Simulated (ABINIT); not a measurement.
# AlAs (F-43m): G0W0 with ABINIT, start to end, part 3 of 3

Wanted: ground state, empty states, screening and self-energy for AlAs (F-43m).

ABINIT 10.8.3; PBE and many-body steps on it, plane waves. Known limits of the many-body steps: not at the basis limit; no spin-orbit coupling.

So far. Step 4 (Empty states on the mesh, 6×6×6 mesh, 110 bands): On this mesh the gap is 1.436 eV. Step 5 (Screening, 6×6×6 mesh, 100 bands, screening to 149.7 eV): Local fields lower ε∞ by 12 %.

## Step 6: Self-energy, 6×6×6 mesh, 100 bands, screening to 149.7 eV

The self-energy is evaluated for the states that the input lists, and the levels follow from it, in one-shot runs by the linearised quasiparticle equation.

This step: G0W0 on PBE, plane waves, norm-conserving pseudopotentials.

run.abi

```
acell 3*1.0 Angstrom
rprim 
  0.000000000000 2.830400000000 2.830400000000
  2.830400000000 0.000000000000 2.830400000000
  2.830400000000 2.830400000000 -0.000000000000
ntypat 2
znucl 13 33
natom 2
typat 1 2
xred 
  0.000000000000 0.000000000000 0.000000000000
  0.250000000000 0.250000000000 0.250000000000
pp_dirpath "pseudos"
pseudos "Al.upf, As.upf"
ecut 44
ngkpt 6 6 6
nshiftk 1
shiftk 0 0 0
kptopt 1
chksymbreak 0
istwfk *1
occopt 1
irdwfk 1
optdriver 4
nband 100
gwcalctyp 0
ecutsigx 44
symsigma 1
nkptgw 2
kptgw 
  0.0000000000 0.0000000000 0.0000000000
  0.5000000000 0.5000000000 0.0000000000
bdgw 
  11 17
  12 15
ecuteps 5.5
irdscr 1
ppmodel 1
indata_prefix "in"
outdata_prefix "out"
tmpdata_prefix "tmp"
```

Run with:

```bash
$ OMP_NUM_THREADS=1 mpirun -n 8 abinit run.abi > log
```

Numbers of over 12 decimals in the logs are rounded to 6 here.

Log:

```text
.Version 10.8.3 of ABINIT. v10.8.2 released Aug 2026.

 Symmetries : space group F-4 3 m (#216); Bravais cF (face-center cubic)
[... echo of the input left out ...]
== DATASET  1 ==================================================================
-   mpi_nproc: 8, omp_nthreads: 1 (-1 if OMP is not activated)

--- !DatasetInfo
iteration_state: {dtset: 1, }
dimensions: {natom: 2, nkpt: 16, mband: 100, nsppol: 1, nspinor: 1, nspden: 1, mpw: 4314, }
cutoff_energies: {ecut:  44.0, pawecutdg:  -1.0, }
electrons: {nelect:   2.60000000E+01, charge:   0.00000000E+00, occopt:   1.00000000E+00, tsmear:   1.00000000E-02, }

 SIGMA: Calculation of the GW corrections

 Based on a program developped by R.W. Godby, V. Olevano, G. Onida, and L. Reining.
 Incorporated in ABINIT by V. Olevano, G.-M. Rignanese, and M. Torrent.
.Using double precision arithmetic ; gwpc =  8

[... cell and pseudopotentials left out ...]
--------------------------------------------------------------------------------

 ==== K-mesh for the wavefunctions ====
 Number of points in the irreducible wedge :    16
[... list of points left out ...]
 Together with 24 symmetry operations and time-reversal symmetry
 yields   216 points in the full Brillouin Zone.

 ==== Q-mesh for screening function ====
 Number of points in the irreducible wedge :    16
[... list of points left out ...]
 Together with 24 symmetry operations and time-reversal symmetry
 yields   216 points in the full Brillouin Zone.

 vcoul_init : cutoff-mode = AUXILIARY_FUNCTION
 q-points for optical limit:   1
     1)      0.000010    0.000020    0.000030
 setmesh: FFT mesh size selected  =    45x   45x   45
          total number of points  =        91125

 Number of electrons calculated from density =   26.0000; Expected =   26.0000
 average of density, n =  0.084958
 r_s =    1.4111
 omega_plasma =   28.1162 [eV]

 === KS Band Gaps ===
  >>>> For spin  1
   Minimum direct gap =   2.0442 [eV], located at k-point      :   0.0000  0.0000  0.0000
   Fundamental gap    =   1.4358 [eV], Top of valence bands at :   0.0000  0.0000  0.0000
                                       Bottom of conduction at :   0.5000  0.5000  0.0000
 SIGMA fundamental parameters:
 PLASMON POLE MODEL  1
 number of plane-waves for SigmaX                 4279
 number of plane-waves for SigmaC and W            169
 number of plane-waves for wavefunctions          4279
 number of bands                                   100
 number of independent spin polarizations            1
 number of spinorial components                      1
 number of k-points in IBZ                          16
 number of q-points in IBZ                          16
 number of symmetry operations                      24
 number of k-points in BZ                          216
 number of q-points in BZ                          216
 number of frequencies for dSigma/dE                 9
 frequency step for dSigma/dE [eV]                0.25
 number of omega for Sigma on real axis              0
 max omega for Sigma on real axis  [eV]           0.00
 zcut for avoiding poles [eV]                     0.10

 EPSILON^-1 parameters (SCR file):
 dimension of the eps^-1 matrix on file            169
 dimension of the eps^-1 matrix used               169
 number of plane-waves for wavefunctions          4279
 number of bands                                   100
 number of q-points in IBZ                          16
 number of frequencies                               2
 number of real frequencies                          1
 number of imag frequencies                          1

 matrix elements of self-energy operator (all in [eV])

 Perturbative Calculation

--- !SelfEnergy_ee
iteration_state: {dtset: 1, }
kpoint     : [   0.000,    0.000,    0.000, ]
spin       : 1
KS_gap     :    2.044
QP_gap     :    2.778
Delta_QP_KS:    0.734
data: !SigmaeeData |
     Band     E0 <VxcDFT>   SigX SigC(E0)      Z dSigC/dE  Sig(E)    E-E0       E
       11   4.434 -13.043 -14.842   1.125   0.784  -0.275 -13.571  -0.528   3.905
       12   4.434 -13.043 -14.842   1.125   0.784  -0.275 -13.571  -0.528   3.905
       13   4.434 -13.043 -14.842   1.125   0.784  -0.275 -13.571  -0.528   3.905
       14   6.478 -11.877  -7.948  -3.670   0.795  -0.258 -11.672   0.205   6.683
       15   8.727  -9.579  -5.167  -4.267   0.785  -0.273  -9.465   0.114   8.840
       16   8.727  -9.579  -5.167  -4.267   0.785  -0.273  -9.465   0.114   8.840
       17   8.727  -9.579  -5.167  -4.267   0.785  -0.273  -9.465   0.114   8.840

--- !SelfEnergy_ee
iteration_state: {dtset: 1, }
kpoint     : [   0.500,    0.500,    0.000, ]
spin       : 1
KS_gap     :    3.609
QP_gap     :    4.301
Delta_QP_KS:    0.692
data: !SigmaeeData |
     Band     E0 <VxcDFT>   SigX SigC(E0)      Z dSigC/dE  Sig(E)    E-E0       E
       12   2.260 -11.606 -14.375   1.805   0.771  -0.298 -12.349  -0.743   1.518
       13   2.260 -11.606 -14.375   1.805   0.771  -0.298 -12.349  -0.743   1.518
       14   5.870  -8.455  -4.893  -3.626   0.802  -0.247  -8.506  -0.051   5.819
       15   6.735  -9.162  -5.383  -3.682   0.799  -0.252  -9.084   0.077   6.812

== END DATASET(S) ==============================================================
================================================================================

 -outvars: echo values of variables after computation  --------
           etotal      0.0000000000E+00
            nband         100
             nkpt          16
          spgroup         216
 [... the other variables as echoed above ...]

 Calculation completed.
```

It took 8.9 s on 8 MPI ranks of Arm Neoverse V1, shared host; peak memory 1.9 GiB; 71 s of CPU time.

Numbers from this step:

```yaml
g0w0_gap_on_the_points_computed: 1.914 eV
starting_gap_on_the_mesh: 1.436 eV
k_of_the_valence_top: 0, 0, 0
k_of_the_conduction_bottom: 0.5, 0.5, 0
z_at_the_valence_top: 0.784
z_at_the_conduction_bottom: 0.802
least_direct_g0w0_gap_on_the_computed_points: 2.778 eV
```

The gap on the mesh goes from 1.44 eV to 1.91 eV, a correction of +0.48 eV.

Limits: finite bands, cutoff and mesh; no spin-orbit coupling. v1 is the top filled band, c1 the lowest empty one. Levels before and after the correction, in eV, zero at the valence-band top of each column:

```csv
,conduction bottom,valence top
Kohn-Sham,1.44,0.00
G0W0,1.91,0.00
```

```
                       level  energy (eV)
Kohn-Sham            Γ v3-v1        0.000
Kohn-Sham               Γ c1        2.044
Kohn-Sham            Γ c2-c4        4.293
Kohn-Sham  (0.5 0.5 0) v2-v1       -2.173
Kohn-Sham     (0.5 0.5 0) c1        1.436
Kohn-Sham     (0.5 0.5 0) c2        2.301
     G0W0            Γ v3-v1        0.000
     G0W0               Γ c1        2.778
     G0W0            Γ c2-c4        4.935
     G0W0  (0.5 0.5 0) v2-v1       -2.387
     G0W0     (0.5 0.5 0) c1        1.914
     G0W0     (0.5 0.5 0) c2        2.907
```

## Step 7: Where the time went

Times are wall times on 8 MPI ranks of Arm Neoverse V1, shared host, good to a factor of about two.

```csv
step,time,share,memory (GiB)
ground state,9 s,5 %,0.65
bands along the symmetry lines,14 s,8 %,0.57
empty states on the mesh,33 s,20 %,0.66
screening,1.7 min,61 %,2.3
self-energy,8.9 s,5 %,1.9
```

## Step 8: Results

| Property | Result |
| --- | --- |
| PBE gap | 1.44 eV, indirect |
| G0W0 gap on the mesh | 1.91 eV |
| GW settings | 6×6×6 mesh, 100 bands, screening to 149.7 eV, Godby-Needs plasmon pole |
| known limits | not at the basis limit; no spin-orbit coupling |

**Reading.** G0W0 moves the gap on the mesh from 1.44 eV to 1.91 eV (+0.48 eV), with Z of 0.78 and 0.80 at the edges. Local fields lower the RPA ε∞ on this mesh from 11.50 to 10.13. Only 2 of the mesh's irreducible points were corrected, so a valley elsewhere could overtake. The dearest step here is «screening». Against experiment, by G0W0@PBE: the direct gap of 2.78 eV lies −0.24 eV from the measured 3.018 eV (direct, 300 K, quoted 2023). An exciton line or allowed optical edge lies below the quasiparticle gap by the binding energy; a forbidden edge can push the onset above it. The calculation has static nuclei and no excitons; a measured gap holds zero-point and thermal motion, which mostly lowers it. Bands and cutoff are finite, so the gap is not at the basis limit. The miss can reach some tenths of an eV and take either sign; the mesh is an error of its own. In the G0W0 run levels were corrected at 2 k points alone, so a gap called «on the mesh» is the least over those, and an edge elsewhere would be missed. The many-body steps are scalar-relativistic: spin-orbit coupling is not in them.

[Paths, hosts, dates, memory and timing lines, banners, echoed tables and standing remarks are left out of the program output.]

[Logs are printed without paths, hosts, clocks, repeated set-up lines and the standing remarks that a program may print on its own settings, such as how far it seeks lower states.]

[Runs of the session that timed out or met a known fault of the program may be left out.]

[Hosts, paths, dates, database ids (printed as entryN), source tags and the programs' standing remarks are cut or masked in the printed files.]

[G0W0 gaps are taken among the corrected bands and points alone; a level outside them can change the order at an edge.]

[Where the unnamed code stands beside ABINIT at settings called matched, ABINIT's density can come from a denser mesh and the files from another edition; pairs whose starting gaps differed by over 0.03 eV were left out, so agreement reads better than it is.]
